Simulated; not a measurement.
**SnS: what the settings do to the optical spectrum**

Aim: to see which settings the spectrum of SnS depends on, and what each costs.

Program: an electronic-structure code. Level of theory: DFT, PBE, plane-wave PAW, default files, scalar-relativistic, independent-particle optical response without local fields. Results are calculated unless marked as measured.

### 1. Starting point

The structure is orthorhombic, space group Pnma (No. 62). Conventional cell: a = 11.200 Å, b = 3.987 Å, c = 4.334 Å, α = 90.00°, β = 90.00°, γ = 90.00°. Nearest to Sn lie 3 S at 2.63 to 2.67 Å. S has 3 Sn at 2.63 to 2.67 Å nearest. Farther neighbours and most contacts between anions are not listed.

### 2. Spectrum

With the density converged, the vertical transitions are summed over the zone.

File input.yaml:

```yaml
crystal:
  lattice:
    - [11.2, 0.0, 0.0]
    - [0.0, 3.987, 0.0]
    - [0.0, 0.0, 4.334]
  atoms:
    - { symbol: Sn, position: [0.8806, 0.75, 0.8802] }
    - { symbol: Sn, position: [0.6194, 0.25, 0.3802] }
    - { symbol: Sn, position: [0.3806, 0.75, 0.6198] }
    - { symbol: Sn, position: [0.1194, 0.25, 0.1198] }
    - { symbol: S, position: [0.1492, 0.75, 0.5207] }
    - { symbol: S, position: [0.3508, 0.25, 0.0207] }
    - { symbol: S, position: [0.6492, 0.75, 0.9793] }
    - { symbol: S, position: [0.8508, 0.25, 0.4793] }
kpoints:
  mp_grid: { grid: [2, 6, 5] }
scf:
  occupations: { method: fixed }
hamiltonian:
  xc: pbe
  pseudopotentials: { kind: paw }
output:
  optics:
    e_range: [0, 14]
    de: 0.05
    sigma: 0.15
    nscf_kmesh: { grid: [2, 6, 6] }
    bands: { spectra_wanted_up_to: 14 }
```

On the command line:

```
dft run input.yaml --threads 4 --pin off --max-ram 8192MiB --backend cpu --events-out ev --progress --plain --runs-dir out
```

Numbers of over 12 decimals in the logs are rounded to 6 here.

The program printed:

```text
[...]
Crystal: 8 atoms, lattice volume = 193.532 Å³
Basis set: ecut = 420 eV, 3783 PW (Γ)
Bands: 48, of which v1, the nominal top of the filled ones, is band 40 counted from 1 (39 counted from 0)
[...]
Space group: Pnma (ITA 62), of the structure as read, at distance tolerance 5.8e-5 Å
k-points: 24 of 60
[...]
preconditioner: auto → Resta (q_TF=auto, 2.355 Å⁻¹)  ε∞=3.2  [insulator: Δε(μ)=0.833 eV  Ē_g=16.259 eV  n_scr=48 (ndim 8)  ℏωp=23.9 eV  f_vac=0.000  ε∞_Penn≈3.2]
[...]
SCF 1 converged in 9 iterations: F = -27708.659714 eV  dr2 = 2.11e-12
[...]
SCF converged after 9 iterations
Free energy (F): -27708.659714 eV
[...]
Fermi energy:    8.232966 eV
[...]
(head of the table of spectra)
# eps_inf(xx yy zz) = 15.528933 17.483084 15.424265
# eps_inf_bands = all
# eps_inf_summed_bands(xx yy zz) = 15.424174 17.378673 15.320164
# eps_inf_completed(xx yy zz) = 15.528933 17.483084 15.424265
# k_sum = mesh_cells
# eps2_relative_error = 0.0011
# eps_inf_relative_error = 0.0037
# f_sum_n_eff(xx yy zz) = 45.078396 45.199838 45.188043 of n_electrons = 80.000000
# f_sum_n_eff_momentum_only(xx yy zz) = 44.314876 44.375597 44.369966
# n_bands = 101
# n_bands_set_by = photon_energy
# valid_up_to_ev = 20.272750
# evaluated_top_ev = 44.400000
# all_electron_strengths = true
# band_completion = completed
# lanczos_steps = 8
# wanted_up_to_ev = 14.000000
# change_inside_cells = 0.0006 (estimated)
```

The job ended after 94 s (4 threads of Arm Neoverse V2, shared host; peak memory 2.4 GiB; 6.2 min of CPU time).

This step gave:

```
electronic dielectric constant ε∞, mean over x, y and z (by symmetry where fewer were run)                                                          : 16.15
absorption onset, first axis (α over 10⁴ cm⁻¹, or the direct gap if that lies higher)                                                               : 1.264 eV
main peak of Im epsilon, first axis                                                                                                                 : 2.099 eV
photocurrent from vertical transitions in a film 500 nm thick on a perfect mirror (two passes), AM1.5G, no front reflection, all carriers collected : 46.71 mA/cm²
least direct gap on the mesh                                                                                                                        : 0.9799 eV
bands summed                                                                                                                                        : 101
spectra valid up to                                                                                                                                 : 20.27 eV
program's estimate of the k-sum error in Im epsilon                                                                                                 : 0.11 %
electrons in the f-sum                                                                                                                              : 45.08
```

The Im ε has structure finer than the step of the table below, so its rows give means over 0.5 eV, whole bins alone (the curve runs from 0 to 14 eV). Peaks (eV: height): E ∥ x 2.10: 22.2, 3.75: 21.0; E ∥ y 2.45: 32.5; E ∥ z 3.65: 21.4.

The Im ε by photon energy; means over each step:

```tsv
photon energy (eV)	E ∥ x	E ∥ y	E ∥ z
0.5	1.4e-4	0.00901	2.9e-5
1.0	0.133	1.69	0.421
1.5	4.20	5.78	6.11
2.0	19.8	18.3	12.2
2.5	16.4	28.2	17.0
3.0	13.1	17.0	18.3
3.5	17.3	14.8	20.7
4.0	18.2	15.5	18.3
4.5	13.5	13.0	12.1
5.0	10.0	10.6	8.49
5.5	9.20	8.38	7.61
6.0	6.88	7.12	6.10
6.5	4.45	5.30	4.66
7.0	4.19	3.62	3.63
7.5	3.58	3.15	2.91
8.0	3.29	2.87	2.92
8.5	2.97	2.66	3.05
9.0	2.79	2.56	2.77
9.5	2.62	2.11	2.43
10.0	2.16	1.85	2.46
10.5	1.54	1.49	2.13
11.0	1.36	1.21	1.66
11.5	1.15	1.03	1.16
12.0	0.842	0.889	0.951
12.5	0.697	0.829	0.839
13.0	0.596	0.688	0.738
13.5	0.608	0.607	0.641
```

### 3. Functional LDA

The cell stays as it is, so only the potential changes with the functional.

This step: DFT, LDA, plane-wave PAW, default files, scalar-relativistic, independent-particle optical response without local fields.

Changes to input.yaml since step 2:

```diff
@@ -19,3 +19,3 @@
 hamiltonian:
-  xc: pbe
+  xc: lda
   pseudopotentials: { kind: paw }
```

The program printed:

```text
[...]
Crystal: 8 atoms, lattice volume = 193.532 Å³
Basis set: ecut = 420 eV, 3783 PW (Γ)
Bands: 48, of which v1, the nominal top of the filled ones, is band 40 counted from 1 (39 counted from 0)
[...]
k-points: 24 of 60
[...]
SCF 1 converged in 10 iterations: F = -27000.001867 eV  dr2 = 5.40e-13
[...]
SCF converged after 10 iterations
Free energy (F): -27000.001867 eV
[...]
Fermi energy:    7.861912 eV
[...]
(head of the table of spectra)
# eps_inf(xx yy zz) = 16.456061 18.560909 16.453070
# eps_inf_bands = all
# eps_inf_summed_bands(xx yy zz) = 16.350483 18.455627 16.348118
# eps_inf_completed(xx yy zz) = 16.456061 18.560909 16.453070
# k_sum = mesh_cells
# eps2_relative_error = 0.0012
# eps_inf_relative_error = 0.0037
# f_sum_n_eff(xx yy zz) = 45.112372 45.226649 45.214456 of n_electrons = 80.000000
# f_sum_n_eff_momentum_only(xx yy zz) = 44.437692 44.491508 44.495096
# n_bands = 101
# n_bands_set_by = photon_energy
# valid_up_to_ev = 20.255608
# evaluated_top_ev = 44.150000
# all_electron_strengths = true
# band_completion = completed
# lanczos_steps = 8
# wanted_up_to_ev = 14.000000
# change_inside_cells = 0.0006 (estimated)
```

It took 95 s on 4 threads; peak memory 2.5 GiB; 6.2 min of CPU time.

This step gave:

* electronic dielectric constant ε∞, mean over x, y and z (by symmetry where fewer were run): 17.16
* absorption onset, first axis (α over 10⁴ cm⁻¹, or the direct gap if that lies higher): 1.211 eV
* main peak of Im epsilon, first axis: 2.023 eV
* photocurrent from vertical transitions in a film 500 nm thick on a perfect mirror (two passes), AM1.5G, no front reflection, all carriers collected: 48.99 mA/cm²
* least direct gap on the mesh: 0.9267 eV
* spectra valid up to: 20.26 eV
* program's estimate of the k-sum error in Im epsilon: 0.12 %
* electrons in the f-sum: 45.11

The Im ε, E ∥ x has structure finer than the step of the table below, so its rows give means over 0.5 eV, whole bins alone (the curve runs from 0 to 14 eV). Peaks (eV: height): base run 2.10: 22.2, 3.75: 21.0; functional LDA 2.00: 23.1, 3.60: 21.7.

The runs together, line E ∥ x. The Im ε, E ∥ x by photon energy; means over each step:

```tsv
photon energy (eV)	base run	functional LDA
0.5	1.4e-4	4.7e-4
1.0	0.133	0.233
1.5	4.20	6.59
2.0	19.8	21.4
2.5	16.4	16.2
3.0	13.1	14.3
3.5	17.3	19.5
4.0	18.2	17.6
4.5	13.5	13.0
5.0	10.0	9.97
5.5	9.20	9.23
6.0	6.88	6.44
6.5	4.45	4.15
7.0	4.19	4.12
7.5	3.58	3.45
8.0	3.29	3.19
8.5	2.97	2.90
9.0	2.79	2.80
9.5	2.62	2.57
10.0	2.16	2.07
10.5	1.54	1.47
11.0	1.36	1.32
11.5	1.15	1.10
12.0	0.842	0.803
12.5	0.697	0.673
13.0	0.596	0.590
13.5	0.608	0.598
```

ε∞ goes from 16.1 to 17.2, the least direct gap goes from 0.980 to 0.927 eV, the onset goes from 1.26 to 1.21 eV and the main peak goes from 2.10 to 2.02 eV, at about the same cost.

### 4. Spin-orbit coupling

Does spin-orbit coupling matter here? It needs spinor wave functions, so it costs several times more.

This step: DFT, PBE, plane-wave PAW, default files, with spin-orbit coupling, independent-particle optical response without local fields.

Changes to input.yaml since step 3:

```diff
@@ -19,4 +19,7 @@
 hamiltonian:
-  xc: lda
-  pseudopotentials: { kind: paw }
+  xc: pbe
+  pseudopotentials: { kind: paw_fr }
+magnetization:
+  noncollinear: true
+  spin_orbit: true
 output:
```

The program printed:

```text
Engine: dft, aarch64-unknown-linux-gnu
Pseudopotentials: kind: paw_fr
Pseudopotential: Sn, paw_fr, valence charge 14, recommended cutoff 420 eV (normal), Sn.paw#standard-fr
Pseudopotential: S, paw_fr, valence charge 6, recommended cutoff 420 eV (normal), S.paw#standard-fr
Functional definition: PBE
  parameter kappa = 0.804
  parameter beta = 0.066725
  exchange = pbe_x(kappa = kappa, mu = beta*pi^2/3)
  correlation = pbe_c(beta = beta)
non-collinear run that drives no moment, with spin-orbit: no starting moment large enough to seed its density (crystal.atoms[].spin), no starting occupations that ask for one, no magnetisation constraint and no magnetic field, so the semilocal B_xc is pinned to zero
Crystal: 8 atoms, lattice volume = 193.532 Å³
Basis set: ecut = 420 eV, 3783 PW (Γ)
Bands: 96, of which v1, the nominal top of the filled ones, is band 80 counted from 1 (79 counted from 0)
Symmetry: 8 space group operations + 8 with time reversal
Magnetic group: BNS 62.442 (UNI 540), of the structure as read, at distance tolerance 5.8e-5 Å
k-points: 24 of 60
Projection manifold: j_resolved (fully-relativistic pseudo-atomic orbitals)
Non-local potential: Sn, projectors of the file, l = 0: 2, l = 1: 4, l = 2: 4, l = 3: 4
Non-local potential: S, projectors of the file, l = 0: 2, l = 1: 4, l = 2: 4
PAW form: soft (Blöchl's): semilocal exchange-correlation on the pseudo side does not see the compensation charge
PAW one-centre angular grid: Sn, 590 points (default); XC on 64 Gauss nodes
PAW one-centre angular grid: S, 110 points (default); XC on 64 Gauss nodes
Initial density: superposition of atomic densities (chi_scale 0.1, normalization cell, long waves kept (reshape's long-wave potential 0.02 eV rms))
Initial wavefunctions: pseudopotential atomic-orbital guess
Functional: x = pbe(κ = 0.804, μ = 0.219515), c = pbe(β = 0.066725)
SCF iter   1: F=—  HF=-27717.484986 eV  |F-HF|=—  |Δ(HF+E_count)|=         —  Δρ=2.42e-2  dr2=1.31e0  dr2_m=0.00e0 (ungated)  ethr=3.10e-3  |M|=0.00e0 ∫|m|=0.00e0 μB  |m|>n=0.0e0 m-floor=0.0e0 τ_xc=0.0e0  β_m=0.30  ⟨swp⟩=5.0  Hψ=4623  notcnv=0  defer=264
preconditioner: auto → Resta (q_TF=auto, 2.355 Å⁻¹)  ε∞=3.1  [insulator: Δε(μ)=0.879 eV  Ē_g=16.358 eV  n_scr=48 (ndim 8)  ℏωp=23.9 eV  f_vac=0.000  ε∞_Penn≈3.1]
spin=Noncollinear: Resta preconditioning applied to the charge; magnetization (m_x, m_y, m_z) channels mix plain (no charge-response kernel on spin).
SCF iter   2: F=—  HF=-27717.289234 eV  |F-HF|=—  |Δ(HF+E_count)|=   1.96e-1  Δρ=1.68e-2  dr2=5.76e-1  dr2_m=0.00e0 (ungated)  ethr=1.64e-3  |M|=0.00e0 ∫|m|=0.00e0 μB  |m|>n=0.0e0 m-floor=0.0e0 τ_xc=0.0e0  β_m=0.58  ⟨swp⟩=1.7  Hψ=1374  notcnv=0  defer=260
SCF iter   3: F=—  HF=-27717.203070 eV  |F-HF|=—  |Δ(HF+E_count)|=   8.62e-2  Δρ=3.46e-3  dr2=2.00e-2  dr2_m=0.00e0 (ungated)  ethr=7.20e-4  |M|=0.00e0 ∫|m|=0.00e0 μB  |m|>n=0.0e0 m-floor=0.0e0 τ_xc=0.0e0  β_m=0.72  ⟨swp⟩=3.1  Hψ=2055  notcnv=0  defer=270
SCF iter   4: F=—  HF=-27717.208605 eV  |F-HF|=—  |Δ(HF+E_count)|=   5.53e-3  Δρ=6.28e-4  dr2=7.66e-4  dr2_m=0.00e0 (ungated)  ethr=2.50e-5  |M|=0.00e0 ∫|m|=0.00e0 μB  |m|>n=0.0e0 m-floor=0.0e0 τ_xc=0.0e0  β_m=0.80  ⟨swp⟩=2.4  Hψ=1428  notcnv=0  defer=286
SCF iter   5: F=—  HF=-27717.209238 eV  |F-HF|=—  |Δ(HF+E_count)|=   6.33e-4  Δρ=2.24e-4  dr2=1.20e-4  dr2_m=0.00e0 (ungated)  ethr=9.58e-7  |M|=0.00e0 ∫|m|=0.00e0 μB  |m|>n=0.0e0 m-floor=0.0e0 τ_xc=0.0e0  β_m=0.83  ⟨swp⟩=3.0  Hψ=2035  notcnv=0  defer=288
SCF iter   6: F=—  HF=-27717.209306 eV  |F-HF|=—  |Δ(HF+E_count)|=   6.85e-5  Δρ=5.98e-5  dr2=6.98e-6  dr2_m=0.00e0 (ungated)  ethr=1.50e-7  |M|=0.00e0 ∫|m|=0.00e0 μB  |m|>n=0.0e0 m-floor=0.0e0 τ_xc=0.0e0  β_m=0.90  ⟨swp⟩=2.0  Hψ=1897  notcnv=0  defer=270
SCF iter   7: F=—  HF=-27717.209296 eV  |F-HF|=—  |Δ(HF+E_count)|=   1.03e-5  Δρ=1.18e-5  dr2=2.58e-7  dr2_m=0.00e0 (ungated)  ethr=8.73e-9  |M|=0.00e0 ∫|m|=0.00e0 μB  |m|>n=0.0e0 m-floor=0.0e0 τ_xc=0.0e0  β_m=0.89  ⟨swp⟩=3.0  Hψ=2100  notcnv=0  defer=238
SCF iter   8: F=—  HF=-27717.209296 eV  |F-HF|=—  |Δ(HF+E_count)|=   2.35e-7  Δρ=3.74e-6  dr2=2.11e-8  dr2_m=0.00e0 (ungated)  ethr=3.23e-10  |M|=0.00e0 ∫|m|=0.00e0 μB  |m|>n=0.0e0 m-floor=0.0e0 τ_xc=0.0e0  β_m=0.90  ⟨swp⟩=2.0  Hψ=1993  notcnv=0  defer=240
SCF iter   9: F=—  HF=-27717.209296 eV  |F-HF|=—  |Δ(HF+E_count)|=   2.20e-8  Δρ=7.60e-7  dr2=1.12e-9  dr2_m=0.00e0 (ungated)  ethr=2.64e-11  |M|=0.00e0 ∫|m|=0.00e0 μB  |m|>n=0.0e0 m-floor=0.0e0 τ_xc=0.0e0  β_m=0.90  ⟨swp⟩=2.0  Hψ=1993  notcnv=0  defer=240
SCF iter  10: F=—  HF=-27717.209296 eV  |F-HF|=—  |Δ(HF+E_count)|=   1.03e-9  Δρ=1.84e-7  dr2=7.00e-11  dr2_m=0.00e0 (ungated)  ethr=1.40e-12  |M|=0.00e0 ∫|m|=0.00e0 μB  |m|>n=0.0e0 m-floor=0.0e0 τ_xc=0.0e0  β_m=0.89  ⟨swp⟩=2.0  Hψ=1993  notcnv=0  defer=240
SCF iter  11: F=—  HF=-27717.209296 eV  |F-HF|=—  |Δ(HF+E_count)|=  5.82e-11  Δρ=6.91e-8  dr2=1.07e-11  dr2_m=0.00e0 (ungated)  ethr=1.00e-12  |M|=0.00e0 ∫|m|=0.00e0 μB  |m|>n=0.0e0 m-floor=0.0e0 τ_xc=0.0e0  β_m=0.83  ⟨swp⟩=12.4  Hψ=5376  notcnv=0
SCF iter  12: F=-27717.209296 eV  HF=-27717.209296 eV  |F-HF|=0.00e0  |Δ(HF+E_count)|=  7.28e-12  Δρ=2.20e-8  dr2=7.93e-13  dr2_m=0.00e0 (ungated)  ethr=1.00e-12  |M|=0.00e0 ∫|m|=0.00e0 μB  |m|>n=0.0e0 m-floor=0.0e0 τ_xc=0.0e0  ⟨swp⟩=3.0  Hψ=2428  notcnv=0
SCF 1 converged in 12 iterations: F = -27717.209296 eV  dr2 = 7.93e-13
[...]
NSCF: frozen V_eff on 32 k-points
```

Elapsed: 14 min, on 4 threads; peak memory 5.3 GiB.

The column dr2 measures how far the density is from self-consistency, as an energy; F and HF (Harris–Foulkes) agree once it is small.

The run was cut off at the time limit after its SCF cycle had converged; no result of it is taken.

### 5. Outcome

- electronic dielectric constant ε∞, mean over x, y and z (by symmetry where fewer were run) (independent particles): 16.1
- absorption onset, first axis (α over 10⁴ cm⁻¹, or the direct gap if that lies higher): 1.26 eV
- main peak of Im epsilon, first axis: 2.10 eV
- photocurrent from vertical transitions in a film 500 nm thick on a perfect mirror (two passes), AM1.5G, no front reflection, all carriers collected: 46.7 mA/cm²

In words: ε∞ moves in “functional LDA” (+6 %). The absorption coefficient passes 10⁴ cm⁻¹ at 1.26 eV, in the infrared, so it absorbs across the visible. Excitons and phonon-assisted transitions are missing, and so are local fields; PBE gaps are as a rule too small, which pulls the onset down and ε∞ up. In the base run ε includes the program's bounded estimate of what the bands above those summed add. Spin-orbit coupling is left out of the base run although heavy atoms are present. Besides steps told in other documents, this task had 1 step that ran out of time; those not told in a step above aren't shown.

[Logs are printed without paths, hosts, clocks, repeated set-up lines and the standing remarks that a program may print on its own settings, such as how far it seeks lower states.]

[Hosts, paths, dates, database ids (printed as entryN), source tags and the programs' standing remarks are cut or masked in the printed files.]
